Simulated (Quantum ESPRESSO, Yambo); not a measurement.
# BaO2 (I4/mmm): Bethe-Salpeter spectra with Yambo, part 4 of 4

Aim: the absorption spectrum of BaO2 (I4/mmm) with electron-hole interaction, and what each part of the kernel does.

Quantum ESPRESSO 7.5 and Yambo 5.3.0; LDA and many-body steps on it, plane waves. Known limits of the many-body steps: not at the basis limit; no spin-orbit coupling; bindings not settled in the k mesh.

So far. Step 16 (Empty states on the mesh, 8×8×8 mesh, 39 bands): On this mesh the gap is 1.905 eV. Step 18 (k mesh (8×8×8)): The lowest state lies at 3.300 eV, 0.483 eV under the direct gap.

## 18. k mesh (8×8×8) (continued)

Level of this step: Bethe-Salpeter equation on LDA with a scissors shift, plane waves, norm-conserving pseudopotentials (Yambo).

The ε₂ has structure finer than the step of the table below, so its rows give means over 0.25 eV, whole bins alone (the curve runs from 0 to 7 eV). Peaks (eV: height): BSE 6.200: 7.13; no electron-hole interaction 5.550: 0.672, 6.400: 0.595.

Field along x; broadening 0.1 eV; transition window only. Limits: finite bands, cutoff and mesh; no spin-orbit coupling; exciton not shown settled in the k mesh. Table of ε₂ by photon energy; means over each step:

```
photon energy (eV)      BSE  no electron-hole interaction
              0.25  0.00567                       0.00376
              0.50  0.00619                       0.00404
              0.75  0.00680                       0.00435
              1.00  0.00751                       0.00470
              1.25  0.00834                       0.00510
              1.50  0.00933                       0.00555
              1.75   0.0105                       0.00606
              2.00   0.0120                       0.00666
              2.25   0.0139                       0.00735
              2.50   0.0163                       0.00817
              2.75   0.0198                       0.00915
              3.00   0.0252                        0.0103
              3.25   0.0357                        0.0118
              3.50   0.0702                        0.0138
              3.75    0.283                        0.0166
              4.00    0.228                        0.0232
              4.25    0.132                        0.0284
              4.50    0.126                        0.0352
              4.75    0.283                        0.0657
              5.00    0.522                        0.0810
              5.25    0.661                         0.218
              5.50    0.838                         0.587
              5.75     1.31                         0.527
              6.00     2.79                         0.468
              6.25     5.98                         0.549
              6.50     3.22                         0.581
              6.75     1.88                         0.505
```

The window of bands is narrower than in the first exciton run, so this row is not like for like with it.

## 19. The runs together

```
                                   run   mesh  transitions  broadening (eV)  direct gap (eV)  lowest state (eV)  binding (eV)  mesh cell's term (eV)  tallest peak (eV)  height
                              excitons  4×4×4          768              0.1            3.783              3.049         0.735                  0.779               6.20    7.89
                      levels from G0W0  4×4×4          384              0.1            3.783              3.056         0.728                  0.779               6.60    6.91
            triplet (no exchange term)  4×4×4          384              0.1            3.783              2.860         0.923                  0.779                  -       -
                   beyond Tamm-Dancoff  4×4×4          384              0.1            3.783              3.049         0.734                  0.779               6.20    7.52
                 finite momentum (q 2)  4×4×4          384              0.1                -              3.178             -                      -               6.35    3.78
                 finite momentum (q 3)  4×4×4          384              0.1                -              3.313             -                      -               6.40   0.443
RPA with local fields (no direct term)  4×4×4          768              0.1            3.783                  -             -                      -               8.10    5.97
                        k mesh (6×6×6)  6×6×6         1296              0.1            3.783              3.237         0.547                  0.525               6.35    8.29
                        k mesh (8×8×8)  8×8×8         3072              0.1            3.783              3.300         0.483                  0.394               6.20    7.13
```

## 20. What came out

```yaml
excitons: lowest state 3.049 eV (not settled in the k mesh)
levels_from_g0w0: lowest state 3.056 eV (not settled in the k mesh)
triplet_no_exchange_term: lowest state 2.860 eV (not settled in the k mesh)
beyond_tamm_dancoff: lowest state 3.049 eV (not settled in the k mesh)
finite_momentum_q_2: lowest state 3.178 eV (not settled in the k mesh)
finite_momentum_q_3: lowest state 3.313 eV (not settled in the k mesh)
rpa_with_local_fields_no_direct_term: tallest peak 8.1 eV
k_mesh_6x6x6: lowest state 3.237 eV (not settled in the k mesh)
k_mesh_8x8x8: lowest state 3.300 eV (not settled in the k mesh)
```

On the 4×4×4 mesh the lowest exciton lies at 3.049 eV, 0.735 eV below the direct gap; one cell of the mesh carries a screened Coulomb term of 0.78 eV by a cubic estimate, rough for this lattice, so this binding is not shown settled. That state is dark or weak; the first strong one lies at 3.885 eV. Bindings below are those of the lowest state. Between the two densest meshes the binding falls by 0.48 of the fall in the mesh cell's term (the screened Coulomb energy of a charge repeated on the supercell that the mesh stands for). The binding is still 1.2 times that term, so the mesh does not resolve the exciton and no limit can be drawn. Levels from G0W0, against «excitons (4×4×4)»: the lowest state moves by +0.007 eV (keys changed: BSEBands, BEnSteps, KfnQP_E, BEnRange and the band window). Triplet (no exchange term), against «excitons (4×4×4)»: the lowest state moves by −0.188 eV (keys changed: BSEBands, BSENGexx, BEnSteps, BEnRange and the band window). Triplets are dark. Beyond Tamm-Dancoff, against «excitons (4×4×4)»: the lowest state stays within 0.01 eV (keys changed: BSEBands, BSEmod, BEnSteps, BEnRange and the band window). Finite momentum (q 2), against «excitons (4×4×4)»: the lowest state moves by +0.129 eV (keys changed: BSEBands, BSEQptR, BEnSteps, BEnRange and the band window). Finite momentum (q 3), against «excitons (4×4×4)»: the lowest state moves by +0.265 eV (keys changed: BSEBands, BSEQptR, BEnSteps, BEnRange and the band window). RPA with local fields (no direct term), against «excitons (4×4×4)»: the tallest peak goes from 6.20 eV to 8.10 eV (keys changed: BSKmod, BSSmod and BSHayTrs). k mesh (6×6×6), against «excitons (4×4×4)»: the lowest state moves by +0.188 eV (keys changed: BndsRnXs, NGsBlkXs, BSEBands, BSENGBlk, BEnSteps, BEnRange, the mesh and the band window). k mesh (8×8×8), against «k mesh (6×6×6)»: the lowest state moves by +0.064 eV (keys changed: BEnSteps, BEnRange and the mesh). A rigid shift treats all transitions alike. In the G0W0 table the openings from the upper filled bands to the empty bands at the same k run from +1.88 to +3.19 eV (median +2.29), where the shift is +1.88 eV, so peaks stand off by such differences. Lines within a few meV of each other can be one level split by numerical noise, or distinct levels. Screening is static and electronic alone, and only transitions inside the band window count. The many-body steps are scalar-relativistic: spin-orbit coupling is not in them.

[Paths, hosts, dates, memory and timing lines, banners, echoed tables and standing remarks are left out of the program output.]

[Logs are printed without paths, hosts, clocks, repeated set-up lines and the standing remarks that a program may print on its own settings, such as how far it seeks lower states.]

[Runs of the session that timed out or met a known fault of the program may be left out.]

[Hosts, paths, dates, database ids (printed as entryN), source tags and the programs' standing remarks are cut or masked in the printed files.]
